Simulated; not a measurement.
Cu (Fm-3m): electron–phonon coupling and resistivity. It takes space group Fm-3m (No. 225, cubic). Conventional cell: a = 3.630 Å, b = 3.630 Å, c = 3.630 Å, α = 90.00°, β = 90.00°, γ = 90.00°. Nearest to Cu lie 12 Cu at 2.57 Å. The calculation used DFT PBE, scalar-relativistic, plane waves, PAW, with cutoff 420 eV, 24×24×24 k-mesh, Methfessel-Paxton occupations, smearing width 0.2 eV, 36×36×36 scattering mesh, 6×6×6 q-mesh in one of its runs. The run is PBE, q 6×6×6, k 24×24×24, scattering 36×36×36 and the coupling constant λ is 0.128. The log mean phonon energy ħω_log is 17.9 meV and the states at the Fermi level are 0.153 states/eV/spin/cell. The resistivity at 300 K is 1.82 μΩ cm. The Drude plasma energy is 8.89 eV and the resistivity times mean free path is 6.76 × 10⁻¹⁶ Ω m². The Hall coefficient at 300 K is -4.4 × 10⁻¹¹ m³/C and the change between its two finest scattering meshes is λ 2 %. The time of that run is 26 min. It took 4 runs, 39 min in all on 4 threads of Arm Neoverse V1, shared host (the runs of this entry). On the last rung that gave a resistivity at the base settings (q 6×6×6, k 24×24×24, scattering 36×36×36), Cu (Fm-3m) has λ = 0.13 and a phonon-limited resistivity of 1.82 μΩ cm at 300 K. The Sommerfeld coefficient follows from γ = (π²/3) k_B² N(E_F)(1 + λ) with both spins counted, 0.815 with the factor and 0.723 without (mJ/(mol K²), run with q 6×6×6, k 24×24×24, scattering 36×36×36). In the run quoted no mode is imaginary at the wavevectors of the 6×6×6 mesh; wavevectors off that mesh are interpolated. Only scattering by harmonic phonons counts; impurities, grain boundaries and thermal expansion are left out.

[Hosts, paths, dates, database ids (printed as entryN), source tags and the programs' standing remarks are cut or masked in the printed files.]
